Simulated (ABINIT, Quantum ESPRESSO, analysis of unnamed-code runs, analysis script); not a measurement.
# Where V_H puts its levels in AlH3 (R-3c) (Quantum ESPRESSO)

Aim: transition levels and formation energies of V_H in AlH3 (R-3c), from a cell of 64 host atoms with 1 H taken out.

Method: Quantum ESPRESSO plane-wave DFT, PBEsol, GBRV 1.5 PBEsol potentials, in Quantum ESPRESSO 7.5.

## (1) Set-up

The cell holds 63 atoms: 16 Al and 47 H. Cell: a = 9.315 Å, b = 9.315 Å, c = 9.315 Å, α = 55.6°, β = 55.6°, γ = 55.6°. It derives from AlH3 (space group R-3c). Nearest the centre at fractional (0.375, 0.549, 0.701): Al57 at 1.72 Å, Al25 at 1.72 Å, H30 at 2.42 Å, H23 at 2.42 Å, H13 at 2.42 Å, H28 at 2.42 Å, H55 at 2.46 Å, H31 at 2.46 Å.

As a file:

```
CELL_PARAMETERS angstrom
4.34408 2.50806 7.84861
-4.34408 2.50806 7.84861
0.00000 -5.01612 7.84861
ATOMIC_POSITIONS crystal
Al 0.25000 0.25000 0.25000
Al 0.00000 0.00000 0.00000
H 0.20133 0.37500 0.04867
H 0.37500 0.04867 0.20133
H 0.45133 0.29867 0.12500
H 0.12500 0.45133 0.29867
H 0.29867 0.12500 0.45133
H 0.04867 0.20133 0.37500
Al 0.25000 0.25000 0.75000
Al 0.00000 0.00000 0.50000
H 0.20133 0.37500 0.54867
H 0.37500 0.04867 0.70133
H 0.45133 0.29867 0.62500
H 0.12500 0.45133 0.79867
H 0.29867 0.12500 0.95133
H 0.04867 0.20133 0.87500
Al 0.25000 0.75000 0.25000
Al 0.00000 0.50000 0.00000
H 0.20133 0.87500 0.04867
H 0.37500 0.54867 0.20133
H 0.45133 0.79867 0.12500
H 0.12500 0.95133 0.29867
H 0.29867 0.62500 0.45133
H 0.04867 0.70133 0.37500
Al 0.25000 0.75000 0.75000
Al 0.00000 0.50000 0.50000
H 0.20133 0.87500 0.54867
H 0.45133 0.79867 0.62500
H 0.12500 0.95133 0.79867
H 0.29867 0.62500 0.95133
H 0.04867 0.70133 0.87500
Al 0.75000 0.25000 0.25000
Al 0.50000 0.00000 0.00000
H 0.70133 0.37500 0.04867
H 0.87500 0.04867 0.20133
H 0.95133 0.29867 0.12500
H 0.62500 0.45133 0.29867
H 0.79867 0.12500 0.45133
H 0.54867 0.20133 0.37500
Al 0.75000 0.25000 0.75000
Al 0.50000 0.00000 0.50000
H 0.70133 0.37500 0.54867
H 0.87500 0.04867 0.70133
H 0.95133 0.29867 0.62500
H 0.62500 0.45133 0.79867
H 0.79867 0.12500 0.95133
H 0.54867 0.20133 0.87500
Al 0.75000 0.75000 0.25000
Al 0.50000 0.50000 0.00000
H 0.70133 0.87500 0.04867
H 0.87500 0.54867 0.20133
H 0.95133 0.79867 0.12500
H 0.62500 0.95133 0.29867
H 0.79867 0.62500 0.45133
H 0.54867 0.70133 0.37500
Al 0.75000 0.75000 0.75000
Al 0.50000 0.50000 0.50000
H 0.70133 0.87500 0.54867
H 0.87500 0.54867 0.70133
H 0.95133 0.79867 0.62500
H 0.62500 0.95133 0.79867
H 0.79867 0.62500 0.95133
H 0.54867 0.70133 0.87500
```

Known beforehand: the electronic dielectric constant, (5.00, 5.00, 5.21) along x, y and z, and the static one, (11.75, 11.75, 14.61) along x, y and z, from a response run on this crystal (DFPT, PBEsol, ph.x of Quantum ESPRESSO) at that run's own cell.

The cell's shortest repeat is 8.7 Å.

## (2) Quantum ESPRESSO: the charge states

Each charge needs its own total energy at its own relaxed structure. The atoms start from small random displacements, which break the symmetry of the ideal sites. A uniform background keeps charged cells neutral.

Method: Quantum ESPRESSO plane-wave DFT, PBEsol, GBRV 1.5 PBEsol potentials. One state in full; the table below says how the others differ.

pw.in

```
&CONTROL
  calculation = 'relax'
  prefix = 'pwscf'
  outdir = './tmp'
  pseudo_dir = './pseudo'
  tprnfor = .true.
  disk_io = 'low'
  nstep = 70
  forc_conv_thr = 0.00078
  etot_conv_thr = 0.0001
/
&SYSTEM
  ibrav = 0
  nat = 63
  ntyp = 2
  ecutwfc = 40
  ecutrho = 324
  nbnd = 52
  occupations = 'fixed'
  tot_charge = -1
  nosym = .true.
/
&ELECTRONS
  conv_thr = 6d-08
  electron_maxstep = 100
  mixing_beta = 0.5
/
&IONS
  ion_dynamics = 'bfgs'
/
ATOMIC_SPECIES
Al    26.9815 al_pbesol_v1.uspp.F.UPF
H      1.0080 h_pbesol_v1.4.uspp.F.UPF
CELL_PARAMETERS angstrom
   4.3440843242    2.5080583060    7.8486105122
  -4.3440843242    2.5080583060    7.8486105122
   0.0000000000   -5.0161164122    7.8486105112
ATOMIC_POSITIONS crystal
Al     0.2499132591    0.2438211868    0.2519415271
Al     0.0067458790   -0.0016357403   -0.0016886084
[... 10 atom lines left out ...]
H      0.4495473038    0.2947535082    0.6317938522
H      0.1301057926    0.4462630393    0.8011619514
[... 8 atom lines left out ...]
H      0.2962251783    0.6268429289    0.4467049936
[... 1 atom line left out ...]
Al     0.2517902265    0.7431541847    0.7519893138
[... 1 atom line left out ...]
H      0.1946442406    0.8763170309    0.5529490678
H      0.4548980598    0.7964713543    0.6196763800
[... 1 atom line left out ...]
H      0.2978479665    0.6201666947    0.9512854345
H      0.0444613025    0.7058849205    0.8782739470
[... 10 atom lines left out ...]
H      0.6973838346    0.3786312522    0.5448130526
[... 2 atom lines left out ...]
H      0.6271723075    0.4447938335    0.7992618933
[... 9 atom lines left out ...]
H      0.5537444965    0.6985250310    0.3701206330
[... 1 atom line left out ...]
Al     0.5036955273    0.5027329869    0.4932910027
[... 5 atom lines left out ...]
H      0.5458277551    0.7002648110    0.8817957910
K_POINTS crystal
1
0.25 0.25 0.25 1.0
```

pp_potential.in

```
&INPUTPP
  prefix = 'pwscf'
  outdir = './tmp'
  filplot = 'potential.dat'
  plot_num = 11
/
&PLOT
  nfile = 1
  filepp(1) = 'potential.dat'
  iflag = 3
  output_format = 6
  fileout = 'potential.cube'
/
```

Launch:

```sh
$ OMP_NUM_THREADS=1 mpirun -n 2 pw.x -in pw.in > pw.out
$ OMP_NUM_THREADS=1 mpirun -n 2 pp.x -in pp_potential.in > pp_potential.out
```

Log:

```text
[shortened: banners, details of potentials and solvers, and blank lines are left out]
     bravais-lattice index     =            0
     lattice parameter (alat)  =      17.6021  a.u.
     unit-cell volume          =    3462.3941 (a.u.)^3
     number of atoms/cell      =           63
     number of atomic types    =            2
     number of electrons       =        96.00
     number of Kohn-Sham states=           52
     kinetic-energy cutoff     =      40.0000  Ry
     charge density cutoff     =     324.0000  Ry
     scf convergence threshold =      6.0E-08
     mixing beta               =       0.5000
     number of iterations used =            8  plain     mixing
     energy convergence thresh.=      1.0E-04
     force convergence thresh. =      7.8E-04
     Exchange-correlation= SLA  PW   PSX  PSC
                           (   1   4  10   8   0   0   0)
     nstep                     =           70
     crystal axes: (cart. coord. in units of alat)
               a(1) = (   0.466373   0.269260   0.842612 )
               a(2) = (  -0.466373   0.269260   0.842612 )
               a(3) = (   0.000000  -0.538521   0.842612 )
     PseudoPot. # 1 for Al read from file:
     al_pbesol_v1.uspp.F.UPF
     Pseudo is Ultrasoft + core correction, Zval =  3.0
[...]
PseudoPot. # 2 for H  read from file:
     h_pbesol_v1.4.uspp.F.UPF
     Pseudo is Ultrasoft, Zval =  1.0
     atomic species   valence    mass     pseudopotential
     Al                3.00    26.98150     Al( 1.00)
     H                 1.00     1.00800     H ( 1.00)
     No symmetry found
     site n.     atom                  positions (alat units)
[...]
k = 0.0000-0.0000 0.2967 ( 14823 PWs)   bands (ev):
    -7.4527  -6.3678  -5.3592  -5.3372  -5.2635  -5.1389  -5.1173  -4.9528
[...]
highest occupied, lowest unoccupied level (ev):     4.1630    4.4983
!    total energy              =    -160.13322079 Ry
     estimated scf accuracy    <       0.00000002 Ry
[...]
convergence has been achieved in  10 iterations
     Forces acting on atoms (cartesian axes, Ry/au):
     atom    1 type  1   force =    -0.01894432    0.00866270    0.01604600
[...]
Total force =     0.166380     Total SCF correction =     0.000077
[...]
number of scf cycles    =   1
     number of bfgs steps    =   0
     energy             new  =    -160.1332207939 Ry
     new trust radius        =       0.0573573059 bohr
[...]
ATOMIC_POSITIONS (crystal)
Al               0.2494246509        0.2456402916        0.2516929008
[...]
Self-consistent Calculation
[...]
k = 0.0000-0.0000 0.2967 ( 14823 PWs)   bands (ev):
    -7.4059  -6.3199  -5.2796  -5.2464  -5.2094  -5.0902  -5.0540  -4.9128
[...]
highest occupied, lowest unoccupied level (ev):     3.1546    4.4743
!    total energy              =    -160.21648118 Ry
[...]
convergence has been achieved in   6 iterations
     Forces acting on atoms (cartesian axes, Ry/au):
     atom    1 type  1   force =     0.00013679   -0.00008528    0.00015237
[...]
Total force =     0.002653     Total SCF correction =     0.000007
[...]
bfgs converged in  25 scf cycles and  24 bfgs steps
[...]
End of BFGS Geometry Optimization
     Final energy             =    -160.2164811800 Ry
[...]
ATOMIC_POSITIONS (crystal)
Al               0.2489819510        0.2510193585        0.2494282059
[...]
JOB DONE.
```

Wall time 6.3 min (2 MPI ranks of Arm Neoverse V2, shared host); peak memory 1.1 GiB; 13 min of CPU time.

The runs, on 2 MPI ranks of Arm Neoverse V2, shared host:

```
charge  moment held (μB)                      k-points  occupations    outcome  force calls  largest force component (eV/Å)     time
    −1           no spin        one point at (¼, ¼, ¼)        fixed  converged           25                           0.018  6.3 min
    −1           no spin  2×2×2 shifted by half a step        fixed  converged            1                           0.089     53 s
     0                 1        one point at (¼, ¼, ¼)        fixed  converged           20                           0.018   11 min
    +1           no spin        one point at (¼, ¼, ¼)        fixed  converged           23                           0.017  5.6 min
     0                 1  2×2×2 shifted by half a step        fixed  converged            1                            0.10  2.1 min
    +1           no spin  2×2×2 shifted by half a step        fixed  converged            1                            0.13     47 s
```

## (3) Corrections and levels

A charged cell interacts with its periodic copies and the background. The energy of a point charge, screened by the host's static dielectric constant, removes the leading part. The potential at far atoms (Gaussian weight of 0.7 Å), less the host's and less the model's, gives a shift, which enters times the charge.

The host is the defect-free supercell at the same k-points; band edges come from the unit cell, dense mesh. Chemical potentials: Al (fcc) and H (H2 molecule), in the same program.

Quantum ESPRESSO, by state, in eV:

```
charge  moment (μB)  energy over the host, electrons at the valence top  point-charge term  shift at far sites  its spread  correction
    −1            0                                              19.043              0.206               0.069       0.096       0.137
     0            1                                              16.948              0.000               0.005       0.026       0.000
    +1            0                                              14.420              0.206              -0.061       0.134       0.145
```

Potentials at atomic sites for charge −1, some of the atoms:

```
atom  distance from the model charge, at the starting site (Å)  potential less the host's (eV)  point-charge model (eV)
Al57                                                     1.432                           0.453                    0.391
 H28                                                     2.434                           0.203                    0.098
 H45                                                     2.474                           0.011                    0.090
 H47                                                     2.607                          -0.066                    0.044
 H37                                                     3.290                           0.718                   -0.017
 H54                                                     3.497                          -0.001                   -0.030
Al48                                                     3.895                          -0.005                   -0.054
Al33                                                     4.003                          -0.113                   -0.054
 H44                                                     4.278                          -0.035                   -0.061
 H53                                                     4.301                           0.046                   -0.070
  H4                                                     4.324                          -0.051                   -0.053
 H61                                                     4.358                          -0.047                   -0.062
 H12                                                     4.637                           0.038                   -0.051
 H19                                                     4.669                          -0.026                   -0.070
Al32                                                     4.750                           0.037                   -0.081
 H50                                                     4.948                          -0.059                   -0.070
```

Levels between the charges obtained, the lowest state of each, in eV from the valence top:

```
 level  corrected  uncorrected
(+1/0)      2.383        2.528
(0/−1)      2.231        2.095
```

Limit set by the element alone; other compounds of these elements are not counted. Chemical potentials from the elements' reference states: Al 0.00 eV, H -0.05 eV. Formation energies (Al-rich), with the Fermi level at the valence top and at the conduction bottom (gap 2.31 eV):

```
charge  at valence top (eV)  at conduction bottom (eV)  correction included (eV)
    +1                -1.08                       1.23                      0.14
     0                 1.30                       1.30                      0.00
    −1                 3.53                       1.23                      0.14
```

```tsv
Fermi level (eV)	lowest formation energy (eV)
0.00	-1.08
0.21	-0.87
0.42	-0.66
0.63	-0.45
0.84	-0.24
1.05	-0.03
1.26	0.18
1.47	0.39
1.68	0.60
1.89	0.81
2.10	1.02
2.31	1.23
```

Limit set by the element alone; other compounds of these elements are not counted. Chemical potentials from the elements' reference states: H 0.00 eV, Al -0.16 eV. Formation energies (H-rich), with the Fermi level at the valence top and at the conduction bottom (gap 2.31 eV):

```
charge  at valence top (eV)  at conduction bottom (eV)  correction included (eV)
    +1                -1.03                       1.28                      0.14
     0                 1.36                       1.36                      0.00
    −1                 3.59                       1.28                      0.14
```

(Fermi level (eV), lowest formation energy (eV)): (0.00, -1.03), (0.21, -0.82), (0.42, -0.61), (0.63, -0.40), (0.84, -0.19), (1.05, 0.02), (1.26, 0.23), (1.47, 0.44), (1.68, 0.65), (1.89, 0.86), (2.10, 1.07), (2.31, 1.28)

## (4) Summary of results

```json
{
 "gap of the host": "2.31 eV",
 "formation energy at charge plus 1, Fermi level at the valence top, the exchanged atoms from their elements": "-1.03 eV"
}
```

In words: With Quantum ESPRESSO, V_H has no stable level inside the gap between charges −1 and +1, with (+1/−1) at 2.31 (just past the conduction bottom) eV from the valence top, in a gap of 2.31 eV (charges −1 to +1 were run). The largest correction, 0.145 eV at charge +1, is 0.206 eV from the point charge and -0.061 eV from the shift. Of the steps between neighbouring charges, (+1/0) (2.38 eV) lies outside the gap. Where such a step puts a carrier into a host band, it costs more at these k-points than at the band edge (no band-filling term is applied), and its value means little; where the carrier stays bound, the too small gap or a large relaxation puts the step outside. The step into charge 0 lies higher than the step out of it, so by these energies that charge is never the lowest (negative-U order). (0/−1) stands at 2.23 eV corrected and at 2.09 eV with the shift of the neutral cell alone; the second value is within 0.25 eV of a band edge or past it. The correction assumes a bound carrier. (+1/−1) lies within 0.15 eV of a band edge, inside the error of the method. The potential shift scatters over the far sites; times the charge that is up to 0.13 eV, a measure of how far the corrections hold. At the relaxations' single k-point the defect-free supercell missed the unit cell's energy by 0.02 eV an atom, so the energies were taken again on a 2×2×2 mesh, where forces reach 0.13 eV/Å: the structures are not quite minima there. Under Al-rich conditions the lowest formation energy of the charges run is negative for Fermi levels from 0.00 to 1.08 eV. Under H-rich conditions the lowest formation energy of the charges run is negative for Fermi levels from 0.00 to 1.03 eV. The elemental reference is the H2 molecule, taken at 0 K, with no correction of the binding and no zero-point energy. Keep in mind: periodic copies of the defect are only 8.7 Å apart; PBEsol makes the gap too small and tends to spread out bound carriers; force components of up to 0.13 eV/Å remain in a run at the final settings.

[Logs are printed without paths, hosts, clocks, repeated set-up lines and the standing remarks that a program may print on its own settings, such as how far it seeks lower states.]

[Hosts, paths, dates, database ids (printed as entryN), source tags and the programs' standing remarks are cut or masked in the printed files.]

[Where a table of states has a column of steps, it counts the stored structures, which are thinned; the runs took as many ionic steps or more.]

[For some hosts the program warned that the k-mesh of the response run may be too coarse for force constants and the static dielectric constant; such warnings are not shown here.]
